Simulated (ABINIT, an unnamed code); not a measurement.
# Do two plane-wave codes agree on K2LiGaF6 (Fm-3m)?, part 2 of 2

At matched settings, how closely do two programs agree for K2LiGaF6 (Fm-3m)?

ABINIT 10.8.3 and the unnamed code; PBEsol and many-body steps on it, plane waves. Known limits of the many-body steps: not at the basis limit; no spin-orbit coupling; coarse k mesh.

So far. Step 3 (Screening, 2×2×2 mesh, 130 bands, screening to 114.3 eV): Local fields lower ε∞ by 8 %. On a Γ-centred mesh this coarse the value itself is usually too large, while a short band sum pulls it down. Step 4 (ABINIT, norm-conserving, Godby-Needs plasmon pole): The gap on the mesh goes from 6.02 eV to 10.14 eV, a correction of +4.13 eV.

## 6. ABINIT, norm-conserving, contour deformation

This step: G0W0 on PBEsol, plane waves, norm-conserving pseudopotentials.

Contents of run.abi:

```
acell 3*1.0 Angstrom
rprim 
  -0.000000000000 4.054210000000 4.054210000000
  4.054210000000 -0.000000000000 4.054210000000
  4.054210000000 4.054210000000 -0.000000000000
ntypat 4
znucl 19 3 31 9
natom 10
typat 1 1 2 3 4 4 4 4 4 4
xred 
  0.750000000000 0.750000000000 0.750000000000
  0.250000000000 0.250000000000 0.250000000000
  0.500000000000 0.500000000000 0.500000000000
  0.000000000000 0.000000000000 0.000000000000
  0.761506000000 0.238494000000 0.238494000000
  0.238494000000 0.238494000000 0.761506000000
  0.238494000000 0.761506000000 0.761506000000
  0.238494000000 0.761506000000 0.238494000000
  0.761506000000 0.238494000000 0.761506000000
  0.761506000000 0.761506000000 0.238494000000
pp_dirpath "pseudos"
pseudos "K.upf, Li.upf, Ga.upf, F.upf"
ecut 45
ngkpt 2 2 2
nshiftk 1
shiftk 0 0 0
kptopt 1
chksymbreak 0
istwfk *1
occopt 1
irdwfk 1
optdriver 4
nband 130
gwcalctyp 2
ecutsigx 45
symsigma 1
nkptgw 1
kptgw 
  0.0000000000 0.0000000000 0.0000000000
bdgw 
  40 46
ecuteps 4.2
irdscr 1
indata_prefix "in"
outdata_prefix "out"
tmpdata_prefix "tmp"
```

On the command line:

```console
> OMP_NUM_THREADS=1 mpirun -n 4 abinit run.abi > log
```

Numbers of over 12 decimals in the logs are rounded to 6 here.

Log:

```text
.Version 10.8.3 of ABINIT. v10.8.2 released Aug 2026.

 Symmetries : space group Fm -3 m (#225); Bravais cF (face-center cubic)
[... echo of the input left out ...]
== DATASET  1 ==================================================================
-   mpi_nproc: 4, omp_nthreads: 1 (-1 if OMP is not activated)

--- !DatasetInfo
iteration_state: {dtset: 1, }
dimensions: {natom: 10, nkpt: 3, mband: 130, nsppol: 1, nspinor: 1, nspden: 1, mpw: 12986, }
cutoff_energies: {ecut:  45.0, pawecutdg:  -1.0, }
electrons: {nelect:   8.40000000E+01, charge:   0.00000000E+00, occopt:   1.00000000E+00, tsmear:   1.00000000E-02, }

 SIGMA: Calculation of the GW corrections

 Based on a program developped by R.W. Godby, V. Olevano, G. Onida, and L. Reining.
 Incorporated in ABINIT by V. Olevano, G.-M. Rignanese, and M. Torrent.
.Using double precision arithmetic ; gwpc =  8

[... cell and pseudopotentials left out ...]
--------------------------------------------------------------------------------

 ==== K-mesh for the wavefunctions ====
 Number of points in the irreducible wedge :     3
[... list of points left out ...]
 Together with 48 symmetry operations and time-reversal symmetry
 yields     8 points in the full Brillouin Zone.

 ==== Q-mesh for screening function ====
 Number of points in the irreducible wedge :     3
[... list of points left out ...]
 Together with 48 symmetry operations and time-reversal symmetry
 yields     8 points in the full Brillouin Zone.

 vcoul_init : cutoff-mode = AUXILIARY_FUNCTION
 q-points for optical limit:   1
     1)      0.000010    0.000020    0.000030
 setmesh: FFT mesh size selected  =    72x   72x   72
          total number of points  =       373248

 Number of electrons calculated from density =   84.0000; Expected =   84.0000
[...]
number of symmetry operations                      48
 number of k-points in BZ                            8
 number of q-points in BZ                            8
 number of frequencies for dSigma/dE                 9
 frequency step for dSigma/dE [eV]                0.25
 number of omega for Sigma on real axis              0
 max omega for Sigma on real axis  [eV]           0.00
 zcut for avoiding poles [eV]                     0.10

 EPSILON^-1 parameters (SCR file):
 dimension of the eps^-1 matrix on file            339
 dimension of the eps^-1 matrix used               339
 number of plane-waves for wavefunctions         12939
 number of bands                                   130
 number of q-points in IBZ                           3
 number of frequencies                              24
 number of real frequencies                         16
 number of imag frequencies                          8

 matrix elements of self-energy operator (all in [eV])

 Perturbative Calculation

--- !SelfEnergy_ee
iteration_state: {dtset: 1, }
kpoint     : [   0.000,    0.000,    0.000, ]
spin       : 1
KS_gap     :    6.016
QP_gap     :   10.095
Delta_QP_KS:    4.079
data: !SigmaeeData |
     Band     E0 <VxcDFT>   SigX SigC(E0)      Z dSigC/dE  Sig(E)    E-E0       E
       40   0.077 -22.688 -30.160   5.255   0.797  -0.255 -24.455  -1.767  -1.690
       40   0.000   0.000   0.000   0.000   0.000   0.000   0.000   0.000   0.000
       41   0.077 -22.688 -30.160   5.255   0.797  -0.255 -24.455  -1.767  -1.690
[...]
46   9.949 -11.211  -5.658  -2.589   0.886  -0.129  -8.585   2.626  12.574
       46   0.000   0.000   0.000  -0.001   0.000   0.000  -0.001  -0.001  -0.001

== END DATASET(S) ==============================================================
================================================================================

 -outvars: echo values of variables after computation  --------
           etotal      0.0000000000E+00
            nband         130
             nkpt           3
          spgroup         225
 [... the other variables as echoed above ...]

 Calculation completed.
```

Numbers from this step:

```yaml
g0w0_gap_on_the_points_computed: 10.09 eV
starting_gap_on_the_mesh: 6.016 eV
k_of_the_valence_top: 0, 0, 0
k_of_the_conduction_bottom: 0, 0, 0
z_at_the_valence_top: 0.797
z_at_the_conduction_bottom: 0.877
least_direct_g0w0_gap_on_the_computed_points: 10.09 eV
```

Against G0W0 in ABINIT (2×2×2 mesh, 130 bands, screening to 114.3 eV, Godby-Needs plasmon pole), the gap moves by −0.049 eV.

## 7. The unnamed code, norm-conserving, Godby-Needs plasmon pole

This step: unnamed code; G0W0 on PBEsol, plane waves, norm-conserving pseudopotentials.

Now the one-shot GW correction: screening in the RPA, then the self-energy of the levels asked for.

Contents of input.yaml:

```yaml
crystal:
  lattice:
    - [0.0, 4.05421, 4.05421]
    - [4.05421, 0.0, 4.05421]
    - [4.05421, 4.05421, 0.0]
  atoms:
    - { symbol: K, position: [0.75, 0.75, 0.75] }
    - { symbol: K, position: [0.25, 0.25, 0.25] }
    - { symbol: Li, position: [0.5, 0.5, 0.5] }
    - { symbol: Ga, position: [0.0, 0.0, 0.0] }
    - { symbol: F, position: [0.761506, 0.238494, 0.238494] }
    - { symbol: F, position: [0.238494, 0.238494, 0.761506] }
    - { symbol: F, position: [0.238494, 0.761506, 0.761506] }
    - { symbol: F, position: [0.238494, 0.761506, 0.238494] }
    - { symbol: F, position: [0.761506, 0.238494, 0.761506] }
    - { symbol: F, position: [0.761506, 0.761506, 0.238494] }
kpoints:
  mp_grid: { grid: [2, 2, 2] }
hamiltonian:
  xc: pbesol
  pseudopotentials: { kind: nc, accuracy: stringent }
scf:
  occupations: { method: fixed }
gw:
  n_empty_bands: 88
  ecut_chi: 114.29
  qp_bands: [v2, c2]
  qp_kpoints: [[0.0, 0.0, 0.0]]
  screening: { model: godby_needs }
  pair_densities: pseudo
  plasmon_pole_fit_frequency: 29.4797
basis:
  ecutwfc: 1224.51
```

On the command line:

```console
> dft run input.yaml --threads 4 --pin off --max-ram 7372MiB --backend cpu --events-out ev --progress --plain --runs-dir out
```

Log:

```text
Warning: basis.ecutwfc = 1224.51 eV is below the records' recommended 1551.049016 eV, and the density's cutoff is lower with it unless basis.ecutrho_ratio is high enough to keep the records' density cutoff: compare with a run at a higher cutoff
Engine: dft, x86_64-unknown-linux-gnu
Pseudopotentials: kind: nc
Pseudopotential: K, nc, valence charge 9, recommended cutoff 1006.821291 eV (normal), K.nc.paw (PseudoDojo's, or run here from an input of PseudoDojo's; its table is named by hamiltonian.pseudopotentials.accuracy)
Pseudopotential: Li, nc, valence charge 3, recommended cutoff 1306.14654 eV (normal), Li.nc.paw (PseudoDojo's, or run here from an input of PseudoDojo's; its table is named by hamiltonian.pseudopotentials.accuracy)
Pseudopotential: Ga, nc, valence charge 21, recommended cutoff 1551.049016 eV (normal), Ga.nc.paw (PseudoDojo's, or run here from an input of PseudoDojo's; its table is named by hamiltonian.pseudopotentials.accuracy)
Pseudopotential: F, nc, valence charge 7, recommended cutoff 1142.878222 eV (normal), F.nc.paw (PseudoDojo's, or run here from an input of PseudoDojo's; its table is named by hamiltonian.pseudopotentials.accuracy)
Functional definition: PBEsol
  exchange = pbesol_x
  correlation = pbesol_c
Crystal: 10 atoms, lattice volume = 133.275 Å³
Basis set: ecut = 1224.51 eV, 12939 PW (Γ)
Bands: 52, of which v1, the nominal top of the filled ones, is band 42 counted from 1 (41 counted from 0)
Symmetry: 48 space group operations
Space group: Fm-3m (ITA 225), of the structure as read, at distance tolerance 5.1e-5 Å
k-points: 3 of 8
Non-local potential: K, projectors of the file, l = 0: 2, l = 1: 2, l = 2: 2
Non-local potential: Li, projectors of the file, l = 0: 2, l = 1: 2
Non-local potential: Ga, projectors of the file, l = 0: 2, l = 1: 2, l = 2: 2
Non-local potential: F, projectors of the file, l = 0: 2, l = 1: 2, l = 2: 1
Initial density: superposition of atomic densities (chi_scale 0.1, normalization cell, long waves kept (reshape's long-wave potential 0.02 eV rms))
Initial wavefunctions: pseudopotential atomic-orbital guess
Functional: x = pbesol(κ = 0.804, μ = 0.123457), c = pbesol(β = 0.046)
SCF iter   1: F=—  HF=-12616.638884 eV  |F-HF|=—  |Δ(HF+E_count)|=         —  Δρ=2.14e-1  dr2=4.19e1  ethr=3.10e-3  ⟨swp⟩=8.3  Hψ=774  notcnv=0  defer=23
preconditioner: auto → Resta (q_TF=auto, 2.526 Å⁻¹)  ε∞=3.2  [insulator: Δε(μ)=3.394 eV  Ē_g=18.335 eV  n_scr=26 (ndim 8)  ℏωp=26.9 eV  f_vac=0.001  ε∞_Penn≈3.2]
SCF iter   2: F=—  HF=-12602.564447 eV  |F-HF|=—  |Δ(HF+E_count)|=    1.41e1  Δρ=5.43e-2  dr2=2.68e0  ethr=3.10e-3  ⟨swp⟩=4.7  Hψ=410  notcnv=0  defer=23
SCF iter   3: F=—  HF=-12601.563925 eV  |F-HF|=—  |Δ(HF+E_count)|=    1.00e0  Δρ=2.30e-2  dr2=5.70e-1  ethr=3.10e-3  ⟨swp⟩=3.3  Hψ=290  notcnv=0  defer=19
SCF iter   4: F=—  HF=-12601.331616 eV  |F-HF|=—  |Δ(HF+E_count)|=   2.32e-1  Δρ=6.49e-3  dr2=5.36e-2  ethr=6.78e-4  ⟨swp⟩=4.0  Hψ=284  notcnv=0  defer=21
SCF iter   5: F=—  HF=-12601.325908 eV  |F-HF|=—  |Δ(HF+E_count)|=   5.71e-3  Δρ=1.90e-3  dr2=3.81e-3  ethr=6.38e-5  ⟨swp⟩=4.3  Hψ=251  notcnv=0  defer=22
SCF iter   6: F=—  HF=-12601.327193 eV  |F-HF|=—  |Δ(HF+E_count)|=   1.29e-3  Δρ=3.84e-4  dr2=1.12e-4  ethr=4.54e-6  ⟨swp⟩=3.7  Hψ=248  notcnv=0  defer=22
SCF iter   7: F=—  HF=-12601.327243 eV  |F-HF|=—  |Δ(HF+E_count)|=   4.99e-5  Δρ=1.04e-4  dr2=8.03e-6  ethr=1.33e-7  ⟨swp⟩=2.0  Hψ=254  notcnv=0  defer=22
SCF iter   8: F=—  HF=-12601.327242 eV  |F-HF|=—  |Δ(HF+E_count)|=   7.22e-7  Δρ=1.57e-5  dr2=2.01e-7  ethr=9.56e-9  ⟨swp⟩=2.0  Hψ=262  notcnv=0  defer=21
SCF iter   9: F=-12601.327242 eV  HF=-12601.327242 eV  |F-HF|=3.71e-10  |Δ(HF+E_count)|=   2.62e-9  Δρ=3.16e-6  dr2=7.48e-9  ethr=1.19e-10  ⟨swp⟩=22.0  Hψ=997  notcnv=0
SCF 1 converged in 9 iterations: F = -12601.327242 eV  dr2 = 7.48e-9
NSCF: frozen V_eff on 3 k-points
G₀W₀ screening: q 1/3
[... further progress lines ...]
NSCF: frozen V_eff on 1 k-points
NSCF: frozen V_eff on 1 k-points
SCF converged after 9 iterations
Free energy (F): -12601.327242 eV
Harris-Foulkes:  -12601.327242 eV  (|F-HF|=3.71e-10)
Internal energy: -12601.327242 eV  (E = F + TS)
E sigma→0 (E₀):  -12601.327242 eV
Fermi energy:    2.189400 eV
--- Per-component energies (eV) ---
  E_band       = -1326.790466
  E_kinetic    = 6633.622185
  E_local      = -14393.685460  (includes V_loc(G=0)·N_el)
  E_nonlocal   = -1927.078392
  E_hartree    = 5265.997841
  E_xc         = -1971.953887
  E_vxc        = -2171.645687  (∫ρ·V_xc dr)
  E_ewald      = -6208.229530
  E_smearing   = -0.000000  (= −TS)
  E_closure    = 0.000000  (closes the sum)
  Σ components = -12601.327242   (vs F -12601.327242, Δ=0.00e0)
--- Band table (eV) ---
  k-point 0: bands = [... 38 lower, 1.7901, 2.1894, 2.1894, 2.1894, 8.2020, 12.0567, 12.0567, 12.0567, ... 6 higher]
  k-point 1: bands = [... 38 lower, 1.7772, 1.9871, 1.9895, 1.9895, 9.3632, 11.6258, 13.3290, 13.3290, ... 6 higher]
  k-point 2: bands = [... 38 lower, 1.6204, 1.6232, 1.6232, 2.1719, 9.8651, 11.8976, 13.1624, 13.2548, ... 6 higher]
--- G₀W₀: ω_p = 29.4797 eV, 8 q-points, 88 empty bands' worth ---
  eigenvalues of the whole cell's RPA ε∞ on this k-mesh (on a slab, of 1 + 4πα/V) = 2.0939, 2.0939, 2.0939; static W/v taken at q = 0 is 0.477572
  GN-PPA: 194068/1045417 pairs with Re ω̃² < 0 across q-mesh
  bands read: the sum over 130 bands ends inside a degenerate multiplet in 1 slot, whose members it reads at an even weight; the widest, k=1: bands 130 to 131 (counted from 1) at 1/2 each
    ik  band        ε_KS         Σx   Σc(E_QP)       V_xc       Z   E_QP_lin       E_QP  E_QP is
     0    41      2.1894   -30.8163     5.9964   -22.6863  0.8100     0.0263     0.0558  root
     0    42      2.1894   -30.8163     5.9964   -22.6863  0.8100     0.0263     0.0558  root
     0    43      8.2020    -9.1400    -2.7667   -14.0552  0.8784    10.3648    10.3505  root
     0    44     12.0567    -5.6631    -3.0935   -11.2118  0.8894    14.5311    14.5119  root
```

Elapsed: 6.1 s, on 4 threads; peak memory 1.3 GiB; 22 s of CPU time.

In the SCF lines HF is the Harris–Foulkes energy and dr2 the Hartree energy of the density residual, in eV; the loop may stop once dr2 is under the threshold and the program's other checks hold. Hψ counts applications of the Hamiltonian.

This step gave:

```yaml
g0w0_gap_on_the_points_computed: 10.29 eV
starting_gap_on_the_mesh: 6.013 eV
z_at_the_valence_top: 0.8100
z_at_the_conduction_bottom: 0.8784
k_of_the_valence_top: 0, 0, 0
k_of_the_conduction_bottom: 0, 0, 0
gap_by_the_linearised_equation: 10.34 eV
```

Against G0W0 in ABINIT (2×2×2 mesh, 130 bands, screening to 114.3 eV, Godby-Needs plasmon pole), the gap moves by +0.151 eV.

## 8. The unnamed code, PAW, contour deformation

This step: G0W0 on PBEsol, plane waves, PAW.

Edit input.yaml of step 7 so:

```diff
@@ -20,3 +20,2 @@
   xc: pbesol
-  pseudopotentials: { kind: nc, accuracy: stringent }
 scf:
@@ -28,6 +27,2 @@
   qp_kpoints: [[0.0, 0.0, 0.0]]
-  screening: { model: godby_needs }
-  pair_densities: pseudo
-  plasmon_pole_fit_frequency: 29.4797
-basis:
-  ecutwfc: 1224.51
+  screening: { model: contour_deformation }
```

Log:

```text
[...]
Crystal: 10 atoms, lattice volume = 133.275 Å³
Basis set: ecut = 420 eV, 2637 PW (Γ)
Bands: 48, of which v1, the nominal top of the filled ones, is band 38 counted from 1 (37 counted from 0)
Symmetry: 48 space group operations
[...]
k-points: 3 of 8
[...]
SCF iter   1: F=—  HF=-11792.773998 eV  |F-HF|=—  |Δ(HF+E_count)|=         —  Δρ=1.31e-2  dr2=1.45e-1  ethr=1.77e-3  ⟨swp⟩=4.7  Hψ=538  notcnv=0  defer=17
[...]
SCF iter   7: F=-11792.729679 eV  HF=-11792.729679 eV  |F-HF|=3.28e-9  |Δ(HF+E_count)|=   5.49e-7  Δρ=2.36e-6  dr2=1.15e-8  ethr=1.32e-10  ⟨swp⟩=11.3  Hψ=590  notcnv=0
SCF 1 converged in 7 iterations: F = -11792.729679 eV  dr2 = 1.15e-8
[...]
NSCF: frozen V_eff on 3 k-points
G₀W₀ screening: q 1/3
[... further progress lines ...]
[...]
SCF converged after 7 iterations
Free energy (F): -11792.729679 eV
[...]
Internal energy: -11792.729679 eV  (E = F + TS)
E sigma→0 (E₀):  -11792.729679 eV
Fermi energy:    1.802590 eV
[...]
--- Band table (eV) ---
  k-point 0: bands = [... 34 lower, 1.4106, 1.8026, 1.8026, 1.8026, 7.8181, 11.6555, 11.6555, 11.6555, ... 6 higher]
  k-point 1: bands = [... 34 lower, 1.3890, 1.5994, 1.6094, 1.6094, 8.9934, 11.2276, 12.9320, 12.9320, ... 6 higher]
  k-point 2: bands = [... 34 lower, 1.2410, 1.2410, 1.2581, 1.7853, 9.5030, 11.5023, 12.7670, 12.8539, ... 6 higher]
--- G₀W₀: contour deformation, 5 samples at zero and on the imaginary axis and 1 off it, 8 q-points, 88 empty bands' worth ---
[...]
0    37      1.8026   -32.1051     6.1550   -23.9942  0.7888    -0.1969    -0.1533  root
     0    38      1.8026   -32.1051     6.1550   -23.9942  0.7888    -0.1969    -0.1533  root
     0    39      7.8181   -10.3001    -2.8047   -15.3702  0.8694    10.1123    10.0835  root
     0    40     11.6555    -6.2065    -3.1596   -11.8615  0.8791    14.1935    14.1508  root
```

Run time: 2.4 s. Hardware: 4 threads; peak memory 0.72 GiB.

Numbers from this step:

```
G0W0 gap on the points computed : 10.24 eV
starting gap on the mesh        : 6.016 eV
Z at the valence top            : 0.7888
Z at the conduction bottom      : 0.8694
k of the valence top            : 0, 0, 0
k of the conduction bottom      : 0, 0, 0
gap by the linearised equation  : 10.31 eV
```

Against G0W0 in ABINIT (2×2×2 mesh, 130 bands, screening to 114.3 eV, contour deformation), the gap moves by +0.142 eV.

## 9. The unnamed code, norm-conserving, contour deformation

This step: G0W0 on PBEsol, plane waves, norm-conserving pseudopotentials.

Edit input.yaml of step 8 so:

```diff
@@ -20,2 +20,3 @@
   xc: pbesol
+  pseudopotentials: { kind: nc, accuracy: stringent }
 scf:
@@ -28 +29,4 @@
   screening: { model: contour_deformation }
+  pair_densities: pseudo
+basis:
+  ecutwfc: 1224.51
```

Log:

```text
[...]
Crystal: 10 atoms, lattice volume = 133.275 Å³
Basis set: ecut = 1224.51 eV, 12939 PW (Γ)
Bands: 52, of which v1, the nominal top of the filled ones, is band 42 counted from 1 (41 counted from 0)
Symmetry: 48 space group operations
[...]
k-points: 3 of 8
[...]
k-point 2: bands = [... 38 lower, 1.6204, 1.6232, 1.6232, 2.1719, 9.8651, 11.8976, 13.1624, 13.2548, ... 6 higher]
[...]
0    41      2.1894   -30.8163     6.0522   -22.6863  0.7922     0.0618     0.1117  root
     0    42      2.1894   -30.8163     6.0522   -22.6863  0.7922     0.0618     0.1117  root
     0    43      8.2020    -9.1400    -2.7896   -14.0552  0.8697    10.3527    10.3276  root
     0    44     12.0567    -5.6631    -3.1295   -11.2118  0.8791    14.5159    14.4758  root
[key lines of the parts left out:]
SCF converged after 9 iterations
Free energy (F): -12601.327242 eV
Fermi energy:    2.189400 eV
```

Wall time 6.3 s (4 threads); peak memory 1.2 GiB; 23 s of CPU time.

This step gave:

| Item | Value |
| --- | --- |
| G0W0 gap on the points computed | 10.22 eV |
| starting gap on the mesh | 6.013 eV |
| k of the valence top | 0, 0, 0 |
| k of the conduction bottom | 0, 0, 0 |
| gap by the linearised equation | 10.29 eV |

Against G0W0 in ABINIT (2×2×2 mesh, 130 bands, screening to 114.3 eV, contour deformation), the gap moves by +0.121 eV.

## 10. Side by side

Times are wall times on the hardware named with each run, good to a factor of about two. A run's time includes the screening step that it read.

```tsv
run	mesh	bands	screening cutoff (eV)	DFT gap (eV)	gap on the mesh (eV)	direct (eV)	ε∞ used	time
ABINIT, norm-conserving, Godby-Needs plasmon pole	2×2×2	130	114.3	6.016	10.144	10.144	2.09	-
ABINIT, norm-conserving, contour deformation	2×2×2	130	114.3	6.016	10.095	10.095	2.09	-
unnamed code, norm-conserving, Godby-Needs plasmon pole	2×2×2	130	114.29	6.013	10.295	-	2.09	6.1 s
unnamed code, PAW, contour deformation	2×2×2	126	114.29	6.016	10.237	-	2.10	2.4 s
unnamed code, norm-conserving, contour deformation	2×2×2	130	114.29	6.013	10.216	-	2.09	6.3 s
```

## 11. Summary of results

```json
{
 "ABINIT, norm-conserving, Godby-Needs plasmon pole": "10.144 eV",
 "ABINIT, norm-conserving, contour deformation": "10.095 eV",
 "unnamed code, norm-conserving, Godby-Needs plasmon pole": "10.295 eV",
 "unnamed code, PAW, contour deformation": "10.237 eV",
 "unnamed code, norm-conserving, contour deformation": "10.216 eV",
 "known limits": "not at the basis limit; no spin-orbit coupling; coarse k mesh"
}
```

What this shows: unnamed code, norm-conserving, Godby-Needs plasmon pole lies +0.151 eV from ABINIT, norm-conserving, Godby-Needs plasmon pole; the starts differ by −0.003 eV and the shifts by +0.154 eV. The unnamed code solves the quasiparticle equation for its root while ABINIT linearises it; linearised, the unnamed code gives 10.338 eV, +0.195 eV from ABINIT. The unnamed code, PAW, contour deformation lies +0.142 eV from ABINIT, norm-conserving, contour deformation; the starts differ by −0.0004 eV and the shifts by +0.142 eV. The unnamed code solves the quasiparticle equation for its root while ABINIT linearises it; linearised, the unnamed code gives 10.309 eV, +0.214 eV from ABINIT. The unnamed code, norm-conserving, contour deformation lies +0.121 eV from ABINIT, norm-conserving, contour deformation; the starts differ by −0.003 eV and the shifts by +0.124 eV. The unnamed code solves the quasiparticle equation for its root while ABINIT linearises it; linearised, the unnamed code gives 10.291 eV, +0.196 eV from ABINIT. Rows with PAW differ in potentials and in the treatment of core-valence exchange; only pairs with norm-conserving files and the same frequency model test the programs themselves. The unnamed code builds its density on the GW mesh itself and its time holds the whole chain; ABINIT read a density from a denser mesh. Bands and cutoff are finite, so the gap is not at the basis limit. The miss can reach some tenths of an eV and take either sign; the mesh is an error of its own. In the G0W0 runs levels were corrected at 1 k point alone, so a gap called «on the mesh» is the least over those, and an edge elsewhere would be missed. The 2×2×2 mesh is coarse for this cell (its supercell is 11 Å along the shortest edge). The RPA ε∞ on it, from the PBEsol start, is 2.09; such meshes misread the long-range screening, most where the gap is narrow. The many-body steps are scalar-relativistic: spin-orbit coupling is not in them.

[Paths, hosts, dates, memory and timing lines, banners, echoed tables and standing remarks are left out of the program output.]

[Logs are printed without paths, hosts, clocks, repeated set-up lines and the standing remarks that a program may print on its own settings, such as how far it seeks lower states.]

[Runs of the session that timed out or met a known fault of the program may be left out.]

[Hosts, paths, dates, database ids (printed as entryN), source tags and the programs' standing remarks are cut or masked in the printed files.]

[G0W0 gaps are taken among the corrected bands and points alone; a level outside them can change the order at an edge.]

[Where the unnamed code stands beside ABINIT at settings called matched, ABINIT's density can come from a denser mesh and the files from another edition; pairs whose starting gaps differed by over 0.03 eV were left out, so agreement reads better than it is.]
